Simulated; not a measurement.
## λ, α²F and ρ(T) of LuAs (Fm-3m)

Question: is the lattice of LuAs (Fm-3m) stable, and if so, what are its coupling constant and resistivity?

Program: an electronic-structure code. Level of theory: DFT PBEsol, scalar-relativistic, plane waves, PAW. Results are calculated unless marked as measured.

Report form: the programs' logs are mostly left out.

## 1. The structure

It takes space group Fm-3m (No. 225, cubic). The conventional cell has a = 5.676 Å, b = 5.676 Å, c = 5.676 Å, α = 90.00°, β = 90.00°, γ = 90.00°. Nearest to Lu lie 6 As at 2.84 Å. As has 6 Lu at 2.84 Å nearest. Farther neighbours are not listed.

Coordinates:

```cif
data_structure
_symmetry_space_group_name_H-M 'Fm-3m'
_symmetry_Int_Tables_number 225
_cell_length_a 5.6764
_cell_length_b 5.6764
_cell_length_c 5.6764
_cell_angle_alpha 90.000
_cell_angle_beta 90.000
_cell_angle_gamma 90.000
_cell_volume 182.90
loop_
_atom_site_label
_atom_site_type_symbol
_atom_site_symmetry_multiplicity
_atom_site_Wyckoff_symbol
_atom_site_fract_x
_atom_site_fract_y
_atom_site_fract_z
_atom_site_occupancy
Lu1 Lu 4 b 0.50000 0.00000 0.00000 1
As1 As 4 a 0.00000 0.00000 0.00000 1
```

## 2. Relaxation

The structure is brought to rest under this functional.

Contents of input.yaml:

```yaml
crystal:
  lattice:
    - [0.0, 2.838190747, 2.838190747]
    - [2.838190747, 0.0, 2.838190747]
    - [2.838190747, 2.838190747, 0.0]
  atoms:
    - { symbol: Lu, position: [0.5, 0.5, 0.5] }
    - { symbol: As, position: [0.0, 0.0, 0.0] }
kpoints:
  mp_grid: { grid: [10, 10, 10] }
hamiltonian:
  xc: pbesol
scf:
  occupations: { method: gaussian, width: 0.1 }
output:
  forces: true
  stress: true
  eigenvalues: true
relax:
  adjacent_minimum: "off"
  f_tol: 0.005
  max_steps: 80
  cell: { stress_tol: 0.05 }
```

Command:

```bash
> dft run input.yaml --threads 4 --pin off --max-ram 10240MiB --backend cpu --events-out ev --progress --plain --runs-dir out
```

It took 6.1 s on 4 threads of Arm Neoverse V1, shared host; peak memory 0.4 GiB.

The steps of the relaxation:

| step | energy less that of the first step (eV) | largest force component (eV/Å) | pressure (GPa) | volume (Å³) |
| --- | --- | --- | --- | --- |
| 1 | 0.0000 | 0.0000 | -2.82 | 45.73 |
| 2 | 0.0034 | 0.0000 | 3.64 | 42.42 |
| 3 | -0.0148 | 0.0000 | -0.18 | 44.22 |
| 4 | -0.0149 | 0.0000 | 0.00 | 44.13 |
| 5* | -0.0145 | 0.0000 | -0.01 | 44.13 |

Relaxation steps marked * repeat the geometry before them on a plane-wave basis chosen anew for their cell, so energy and pressure can jump there. Relaxation step 2 was tried and not accepted.

Forces are held to the 48 operations that the run works with; a distortion that breaks them can't arise in this run.

| conventional cell, symmetrised | before | after | change |
| --- | --- | --- | --- |
| a (Å) | 5.676 | 5.610 | -1.2 % |
| b (Å) | 5.676 | 5.610 | -1.2 % |
| c (Å) | 5.676 | 5.610 | -1.2 % |
| volume (Å³/atom) | 22.86 | 22.07 | -3.5 % |

The relaxed structure:

```
Lu As
1.0
     0.00000    2.80480    2.80480
     2.80480    0.00000    2.80480
     2.80480    2.80480    0.00000
Lu As
1 1
Direct
  0.50000 0.50000 0.50000
  0.00000 0.00000 0.00000
```

Numbers from this step:

```yaml
pressure: -0.009342 GPa
volume_per_atom: 22.07 Å³
metallic_on_mesh: yes
gap_on_the_k_mesh: 0 eV
```

The largest force is now zero by symmetry and the largest stress component 0.0093 GPa, small enough for phonons.

## 3. Phonons by linear response: q 2×2×2, k 6×6×6

Couplings are defined for a stable lattice alone, so phonons come first.

Contents of input.yaml:

```yaml
crystal:
  lattice:
    - [0.0, 2.8047991491, 2.8047991491]
    - [2.8047991491, 0.0, 2.8047991491]
    - [2.8047991491, 2.8047991491, 0.0]
  atoms:
    - { symbol: Lu, position: [0.5, 0.5, 0.5] }
    - { symbol: As, position: [0.0, 0.0, 0.0] }
kpoints:
  mp_grid: { grid: [6, 6, 6] }
hamiltonian:
  xc: pbesol
scf:
  occupations: { method: methfessel_paxton, width: 0.2 }
output:
  eigenvalues: true
phonons:
  method: dfpt
  qmesh: [2, 2, 2]
  temperatures: { t_max: 1000, t_step: 50 }
  qpath:
    path:
      - [[0.0, 0.0, 0.0], [0.5, 0.0, 0.5], [0.625, 0.25, 0.625]]
      - [[0.375, 0.375, 0.75], [0.0, 0.0, 0.0], [0.5, 0.5, 0.5], [0.5, 0.25, 0.75], [0.5, 0.0, 0.5]]
    npoints: 10
```

It took 16 s on 4 threads; peak memory 0.56 GiB; 60 s of CPU time.

Numbers from this step:

- zero point energy: 0.05020 eV/cell
- share of imaginary modes in the plain interpolation between solved wavevectors: 0
- highest frequency, solved or plainly interpolated: 200.5 cm⁻¹
- Debye temperature (second moment): 264 K

Solved on the 2×2×2 mesh alone; all other wavevectors are interpolated. The phonon branches at the labelled points (cm⁻¹):

| point | branch 1 | branch 2 | branch 3 | branch 4 | branch 5 | branch 6 |
| --- | --- | --- | --- | --- | --- | --- |
| Γ | 0 | 0 | 0 | 175 | 175 | 175 |
| halfway | 66 | 66 | 111 | 173 | 174 | 174 |
| X | 72 | 72 | 88 | 160 | 160 | 197 |
| halfway | 75 | 82 | 89 | 160 | 164 | 196 |
| U | 81 | 92 | 104 | 161 | 173 | 194 |
| jump to K | 81 | 92 | 104 | 161 | 173 | 194 |
| halfway | 76 | 83 | 119 | 164 | 182 | 183 |
| Γ | 0 | 0 | 0 | 175 | 175 | 175 |
| halfway | 72 | 72 | 107 | 171 | 171 | 187 |
| L | 97 | 97 | 149 | 169 | 169 | 200 |
| halfway | 90 | 94 | 126 | 164 | 180 | 192 |
| W | 89 | 89 | 100 | 157 | 186 | 186 |
| halfway | 80 | 86 | 90 | 159 | 169 | 195 |
| X | 72 | 72 | 88 | 160 | 160 | 197 |

Lowest modes at the softest wavevector of the mesh. The modes at q = (0.500, 0.000, 0.500) (shares of kinetic energy by element, %):

| mode | frequency (cm⁻¹) | Lu % | As % |
| --- | --- | --- | --- |
| 1 | 72.3 | 83 | 17 |
| 2 | 72.3 | 83 | 17 |
| 3 | 87.9 | 83 | 17 |
| 4 | 159.7 | 17 | 83 |
| 5 | 159.7 | 17 | 83 |
| 6 | 196.7 | 17 | 83 |

Displacements in mode 1 (72.3 cm⁻¹), the largest set to 1, in the home cell:
```
Lu1 -0.23  0.00 -1.00
As2  0.16  0.00  0.69
```

Displacements in mode 5 (159.7 cm⁻¹), the largest set to 1, in the home cell:
```
Lu1 0.30 0.00 0.11
As2 1.00 0.00 0.39
```

Among the solved wavevectors the lowest mode, translations apart, is 72.3 cm⁻¹, so these are real on this k mesh.

## 4. Resistivity: q 2×2×2, k 6×6×6, scattering 8×8×8

A first run on coarse meshes.

input.yaml: that of step 3 with these lines changed.

```diff
@@ -25 +25,6 @@
     npoints: 10
+  electrical_resistivity:
+    mesh: [8, 8, 8]
+    temperatures: [20.0, 50.0, 80.0, 100.0, 150.0, 200.0, 273.0, 300.0, 400.0, 500.0, 600.0, 800.0]
+  superconductivity: { mesh: [8, 8, 8], eliashberg_equations: false }
+  electron_occupations: "off"
```

Elapsed: 29 s, on 4 threads; peak memory 0.62 GiB.

This step gave:

```
resistivity at 300 K                 : 23.05 μΩ cm
coupling constant λ                  : 0.1206
density of states at the Fermi level : 0.1161 states/eV a spin and cell
log mean phonon energy ħω_log        : 18.52 meV
transport coupling constant λ_tr     : 0.1266, 0.1266, 0.1266 (xx, yy, zz)
Drude plasma energy                  : 2.495, 2.495, 2.495 eV (xx, yy, zz)
resistivity times mean free path     : 56.64, 56.64, 56.64 × 10⁻¹⁶ Ω m² (xx, yy, zz)
second-moment phonon energy ħω₂      : 19.64 meV
coupling λ by branch                 : 0.00466, 0.00481, 0.0129, 0.0464, 0.032, 0.0199 (branches by rank of frequency)
```

Resistivity, by row:

| T (K) | ρ_xx (μΩ cm) | ρ_yy | ρ_zz | ρ by Ziman's lowest order, mean | ρ by relaxation times, mean | within 2 % of the coarser mesh |
| --- | --- | --- | --- | --- | --- | --- |
| 20 | 0.01683 | 0.01683 | 0.01683 | 0.03188 | 0.01931 | no |
| 50 | 0.7613 | 0.7613 | 0.7613 | 1.1 | 0.7461 | no |
| 80 | 3.067 | 3.067 | 3.067 | 3.606 | 2.946 | no |
| 100 | 4.999 | 4.999 | 4.999 | 5.507 | 4.791 | no |
| 150 | 9.856 | 9.856 | 9.856 | 10.23 | 9.44 | no |
| 200 | 14.43 | 14.43 | 14.43 | 14.77 | 13.83 | no |
| 273 | 20.77 | 20.77 | 20.77 | 21.14 | 19.9 | no |
| 300 | 23.05 | 23.05 | 23.05 | 23.44 | 22.08 | no |
| 400 | 31.31 | 31.31 | 31.31 | 31.81 | 29.98 | no |
| 500 | 39.36 | 39.36 | 39.36 | 40.01 | 37.66 | no |
| 600 | 47.27 | 47.27 | 47.27 | 48.1 | 45.19 | no |
| 800 | 62.8 | 62.8 | 62.8 | 64.04 | 59.89 | no |

By its own test the run is not converged in the mesh. λ = 0.121 and 23.1 μΩ cm at 300 K. The run's own test puts 62 % between its two finest meshes on the component of the resistivity at 300 K that moves most, so it is not converged.

## 5. Resistivity: q 2×2×2, k 8×8×8, scattering 12×12×12

The next rung changes the k mesh of the density and its response; the scattering mesh, which samples the Fermi surface; the phonon self-energy between the q points, now taken in.

input.yaml, the sections that differ from step 4:

```yaml
kpoints:
  mp_grid: { grid: [8, 8, 8] }
phonons:
  method: dfpt
  qmesh: [2, 2, 2]
  temperatures: { t_max: 1000, t_step: 50 }
  qpath:
    path:
      - [[0.0, 0.0, 0.0], [0.5, 0.0, 0.5], [0.625, 0.25, 0.625]]
      - [[0.375, 0.375, 0.75], [0.0, 0.0, 0.0], [0.5, 0.5, 0.5], [0.5, 0.25, 0.75], [0.5, 0.0, 0.5]]
    npoints: 10
  electrical_resistivity:
    mesh: [12, 12, 12]
    temperatures: [20.0, 50.0, 80.0, 100.0, 150.0, 200.0, 273.0, 300.0, 400.0, 500.0, 600.0, 800.0]
  superconductivity: { mesh: [12, 12, 12] }
# crystal, hamiltonian, scf, output: as in step 4
```

Elapsed: 75 s, on 4 threads; peak memory 1.6 GiB; 4.7 min of CPU time.

Numbers from this step:

```yaml
zero_point_energy: 0.05097 eV/cell
debye_temperature_second_moment: 269 K
resistivity_at_300_k: 17.76 μΩ cm
coupling_constant_lambda: 0.1055
density_of_states_at_the_fermi_level: 0.1072 states/eV a spin and cell
log_mean_phonon_energy_omega_log: 17.86 meV
transport_coupling_constant_lambda_tr: 0.1126, 0.1126, 0.1126 (xx, yy, zz)
drude_plasma_energy: 2.676, 2.676, 2.676 eV (xx, yy, zz)
resistivity_times_mean_free_path: 53.32, 53.32, 53.32 × 10⁻¹⁶ Ω m² (xx, yy, zz)
second_moment_phonon_energy_omega: 20.25 meV
coupling_lambda_by_branch: 0.00634, 0.00652, 0.012, 0.0406, 0.0219, 0.0182 (branches by rank of frequency)
```

The Eliashberg function α²F has structure finer than the step of the table below, so its rows give means over 1 meV, whole bins alone (the curve runs from 0.1 to 25.5 meV). Peaks (meV: height): α²F 22.1: 0.762; α²F tr 22.3: 0.722.

The Eliashberg function α²F by phonon energy; means over each step:

| phonon energy (meV) | α²F | α²F tr |
| --- | --- | --- |
| 1 | 0 | 0 |
| 2 | 1.6e-4 | 5.0e-5 |
| 3 | 0.00113 | 5.3e-4 |
| 4 | 0.00211 | 0.00145 |
| 5 | 0.00345 | 0.00294 |
| 6 | 0.00467 | 0.00444 |
| 7 | 0.00589 | 0.00655 |
| 8 | 0.00803 | 0.0106 |
| 9 | 0.0174 | 0.0236 |
| 10 | 0.0191 | 0.024 |
| 11 | 0.0143 | 0.0178 |
| 12 | 0.00937 | 0.0115 |
| 13 | 0.00846 | 0.00919 |
| 14 | 0.0116 | 0.0115 |
| 15 | 0.00909 | 0.00887 |
| 16 | 0.00192 | 0.00237 |
| 17 | 7.0e-5 | 1.5e-4 |
| 18 | 0 | 0 |
| 19 | 0 | 0 |
| 20 | 0 | 0 |
| 21 | 0.00165 | 0.00130 |
| 22 | 0.533 | 0.522 |
| 23 | 0.237 | 0.264 |
| 24 | 0.123 | 0.147 |
| 25 | 0.0150 | 0.0231 |

By its own test the run is not converged in the mesh. λ = 0.105 and 17.8 μΩ cm at 300 K, against 0.121 and 23.1 in the run with q 2×2×2, k 6×6×6, scattering 8×8×8 (-12.5 % and -23.0 %). The run's own test puts 61 % between its two finest meshes on the component of the resistivity at 300 K that moves most, more than that change. By the run's own test λ moves by 19 % between its two finest scattering meshes.

## 6. Resistivity: q 3×3×3, k 9×9×9, scattering 12×12×12

The next rung changes the q mesh, which sets the reach of the force constants and couplings; the k mesh of the density and its response.

input.yaml: that of step 5 with these lines changed.

```diff
@@ -9,3 +9,3 @@
 kpoints:
-  mp_grid: { grid: [8, 8, 8] }
+  mp_grid: { grid: [9, 9, 9] }
 hamiltonian:
@@ -18,3 +18,3 @@
   method: dfpt
-  qmesh: [2, 2, 2]
+  qmesh: [3, 3, 3]
   temperatures: { t_max: 1000, t_step: 50 }
```

Wall time 4.4 min (4 threads); peak memory 3.5 GiB; 17 min of CPU time.

Numbers from this step:

- zero point energy: 0.05139 eV/cell
- highest frequency, solved or plainly interpolated: 209.8 cm⁻¹
- Debye temperature (second moment): 273 K
- resistivity at 300 K: 17.69 μΩ cm
- coupling constant λ: 0.1047
- density of states at the Fermi level: 0.1071 states/eV a spin and cell
- log mean phonon energy ħω_log: 18.35 meV
- transport coupling constant λ_tr: 0.1122, 0.1122, 0.1122 (xx, yy, zz)
- Drude plasma energy: 2.674, 2.674, 2.674 eV (xx, yy, zz)
- resistivity times mean free path: 53.4, 53.4, 53.4 × 10⁻¹⁶ Ω m² (xx, yy, zz)
- second-moment phonon energy ħω₂: 20.58 meV
- coupling λ by branch: 0.00568, 0.00618, 0.0114, 0.0387, 0.0227, 0.0201 (branches by rank of frequency)

Resistivity, by row:

| T (K) | ρ_xx (μΩ cm) | ρ_yy | ρ_zz | ρ by Ziman's lowest order, mean | ρ by relaxation times, mean | within 2 % of the coarser mesh |
| --- | --- | --- | --- | --- | --- | --- |
| 20 | 0.03037 | 0.03037 | 0.03037 | 0.0511 | 0.03908 | no |
| 50 | 0.5941 | 0.5941 | 0.5941 | 0.8477 | 0.594 | no |
| 80 | 2.24 | 2.24 | 2.24 | 2.687 | 2.15 | no |
| 100 | 3.685 | 3.685 | 3.685 | 4.13 | 3.507 | no |
| 150 | 7.423 | 7.423 | 7.423 | 7.773 | 7.019 | no |
| 200 | 10.97 | 10.97 | 10.97 | 11.29 | 10.36 | no |
| 273 | 15.91 | 15.91 | 15.91 | 16.24 | 15.02 | no |
| 300 | 17.69 | 17.69 | 17.69 | 18.04 | 16.71 | no |
| 400 | 24.19 | 24.19 | 24.19 | 24.64 | 22.85 | no |
| 500 | 30.61 | 30.61 | 30.61 | 31.19 | 28.92 | no |
| 600 | 36.98 | 36.98 | 36.98 | 37.71 | 34.93 | no |
| 800 | 49.58 | 49.58 | 49.58 | 50.68 | 46.82 | no |

By its own test the run is not converged in the mesh. λ = 0.105 and 17.7 μΩ cm at 300 K, against 0.105 and 17.8 in the run with q 2×2×2, k 8×8×8, scattering 12×12×12 (-0.8 % and -0.4 %). By the run's own test λ moves by 20 % between its two finest scattering meshes.

## 7. Coupling and resistivity: q 4×4×4, k 12×12×12, scattering 16×16×16

The next rung changes the q mesh, which sets the reach of the force constants and couplings; the k mesh of the density and its response; the scattering mesh, which samples the Fermi surface.

input.yaml, the sections that differ from step 6:

```yaml
kpoints:
  mp_grid: { grid: [12, 12, 12] }
phonons:
  method: dfpt
  qmesh: [4, 4, 4]
  temperatures: { t_max: 1000, t_step: 50 }
  qpath:
    path:
      - [[0.0, 0.0, 0.0], [0.5, 0.0, 0.5], [0.625, 0.25, 0.625]]
      - [[0.375, 0.375, 0.75], [0.0, 0.0, 0.0], [0.5, 0.5, 0.5], [0.5, 0.25, 0.75], [0.5, 0.0, 0.5]]
    npoints: 10
  electrical_resistivity:
    mesh: [16, 16, 16]
    temperatures: [20.0, 50.0, 80.0, 100.0, 150.0, 200.0, 273.0, 300.0, 400.0, 500.0, 600.0, 800.0]
  superconductivity: { mesh: [16, 16, 16] }
# crystal, hamiltonian, scf, output: as in step 6
```

Run time: 22 min. Hardware: 4 threads; peak memory 8 GiB; 85 min of CPU time.

Numbers from this step:

```
zero point energy                                 : 0.05161 eV/cell
highest frequency, solved or plainly interpolated : 209.2 cm⁻¹
Debye temperature (second moment)                 : 274 K
resistivity at 300 K                              : 17.33 μΩ cm
coupling constant λ                               : 0.1181
density of states at the Fermi level              : 0.1182 states/eV a spin and cell
log mean phonon energy ħω_log                     : 18.11 meV
transport coupling constant λ_tr                  : 0.1274, 0.1274, 0.1274 (xx, yy, zz)
Drude plasma energy                               : 2.879, 2.879, 2.879 eV (xx, yy, zz)
resistivity times mean free path                  : 46.82, 46.82, 46.82 × 10⁻¹⁶ Ω m² (xx, yy, zz)
second-moment phonon energy ħω₂                   : 20.56 meV
coupling λ by branch                              : 0.00711, 0.00678, 0.0115, 0.0443, 0.024, 0.0244 (branches by rank of frequency)
```

By its own test the run is not converged in the mesh. λ = 0.118 and 17.3 μΩ cm at 300 K, against 0.105 and 17.7 in the run with q 3×3×3, k 9×9×9, scattering 12×12×12 (+12.8 % and -2.0 %). The run's own test puts 23 % between its two finest meshes on the component of the resistivity at 300 K that moves most, more than that change.

## 8. Cost and result by level

Times are for 4 threads of Arm Neoverse V1, shared host. The series side by side:

| no. | run | resistivity at 300 K (μΩ cm) | coupling constant λ | log mean phonon energy ħω_log (meV) | time | memory (GiB) |
| --- | --- | --- | --- | --- | --- | --- |
| 1 | q 2×2×2, k 6×6×6, scattering 8×8×8 | 23.05 | 0.1206 | 18.52 | 29 s | 0.62 |
| 2 | q 2×2×2, k 8×8×8, scattering 12×12×12 | 17.76 | 0.1055 | 17.86 | 75 s | 1.6 |
| 3 | q 3×3×3, k 9×9×9, scattering 12×12×12 | 17.69 | 0.1047 | 18.35 | 4.4 min | 3.5 |
| 4 | q 4×4×4, k 12×12×12, scattering 16×16×16 | 17.33 | 0.1181 | 18.11 | 22 min | 8.0 |

The runs together, line α²F. Table of Eliashberg function α²F, α²F by phonon energy; read off at these points:

| phonon energy (meV) | q 2×2×2, k 6×6×6, scattering 8×8×8 | q 2×2×2, k 8×8×8, scattering 12×12×12 | q 3×3×3, k 9×9×9, scattering 12×12×12 | q 4×4×4, k 12×12×12, scattering 16×16×16 |
| --- | --- | --- | --- | --- |
| 1.0 | 0 | 0 | 0 | 0 |
| 2.0 | 0 | 1.6e-4 | 1.0e-4 | 5.2e-4 |
| 3.0 | 1.0e-4 | 0.00129 | 9.3e-4 | 0.00156 |
| 4.0 | 3.0e-4 | 0.00205 | 0.00165 | 0.00270 |
| 5.0 | 9.0e-4 | 0.00341 | 0.00299 | 0.00356 |
| 6.0 | 0.00154 | 0.00465 | 0.00408 | 0.00481 |
| 7.0 | 0.00205 | 0.00585 | 0.00532 | 0.00611 |
| 8.0 | 0.00364 | 0.00792 | 0.00724 | 0.00726 |
| 9.0 | 0.00855 | 0.0181 | 0.0129 | 0.0215 |
| 10.0 | 0.0235 | 0.0201 | 0.0206 | 0.0192 |
| 11.0 | 0.0169 | 0.0152 | 0.0190 | 0.0154 |
| 12.0 | 0.0120 | 0.00934 | 0.00921 | 0.00834 |
| 13.0 | 0.0175 | 0.00840 | 0.00879 | 0.00882 |
| 14.0 | 0.0225 | 0.0111 | 0.0129 | 0.0149 |
| 15.0 | 0.00917 | 0.00816 | 0.00598 | 0.00435 |
| 16.0 | 0.00252 | 0.00183 | 0.00134 | 0.00140 |
| 17.0 | 2.0e-4 | 0 | 0 | 0 |
| 18.0 | 0 | 0 | 0 | 0 |
| 19.0 | 0 | 0 | 0 | 0 |
| 20.0 | 0.482 | 0 | 0 | 0 |
| 21.0 | 0.358 | 0 | 0 | 0 |
| 21.7 | 0.320 | 0.290 | 0.198 | 0.338 |
| 22.0 | 0.270 | 0.703 | 0.541 | 0.658 |
| 22.2 | 0.262 | 0.722 | 0.739 | 0.756 |
| 23.0 | 0.0786 | 0.182 | 0.213 | 0.219 |
| 24.0 | 0.0278 | 0.116 | 0.140 | 0.181 |

## 9. What came out

```json
{
 "run": "PBEsol, q 4×4×4, k 12×12×12, scattering 16×16×16",
 "coupling constant λ": "0.118",
 "log mean phonon energy ħω_log": "18.1 meV",
 "states at the Fermi level": "0.118 states/eV/spin/cell",
 "resistivity at 300 K": "17.3 μΩ cm",
 "Drude plasma energy": "2.88 eV",
 "resistivity times mean free path": "46.8 × 10⁻¹⁶ Ω m²",
 "change between its two finest scattering meshes": "λ 5 %, resistivity at 300 K 23 %",
 "time of that run": "22 min"
}
```

What this shows: On the last rung that gave a resistivity at the base settings (q 4×4×4, k 12×12×12, scattering 16×16×16), LuAs (Fm-3m) has λ = 0.12 and a phonon-limited resistivity of 17.3 μΩ cm at 300 K. Across the runs of step 8 the resistivity at 300 K runs from 17.3 μΩ cm (q 4×4×4, k 12×12×12, scattering 16×16×16) to 23.1 μΩ cm (q 2×2×2, k 6×6×6, scattering 8×8×8), while the wall time spans a factor of 44. The coupling is weak (λ = 0.12), so phonons raise the electrons' mass at the Fermi surface by about 12 %. Values of ρ(T) under 50 K rest on the softest modes, mostly interpolated ones, and are the least sure of the table. The high-temperature form ρ = 2π k_B T λ_tr/(ħ ε₀ ω_p²) gives 18.6 μΩ cm along x at 300 K, against 17.3 from the Boltzmann equation. By their share in the modes' patterns, As atoms take 67 % of λ. The three lowest branches give 22 % of λ. By the run's own test, which takes the component that moves most, the resistivity at 300 K moves by 23 % between its two finest scattering meshes, so it is not converged. In the run quoted no mode is imaginary at the wavevectors of the 4×4×4 mesh; wavevectors off that mesh are interpolated. Only scattering by harmonic phonons counts; impurities, grain boundaries and thermal expansion are left out.

[Logs are printed without paths, hosts, clocks, repeated set-up lines and the standing remarks that a program may print on its own settings, such as how far it seeks lower states.]

[Hosts, paths, dates, database ids (printed as entryN), source tags and the programs' standing remarks are cut or masked in the printed files.]
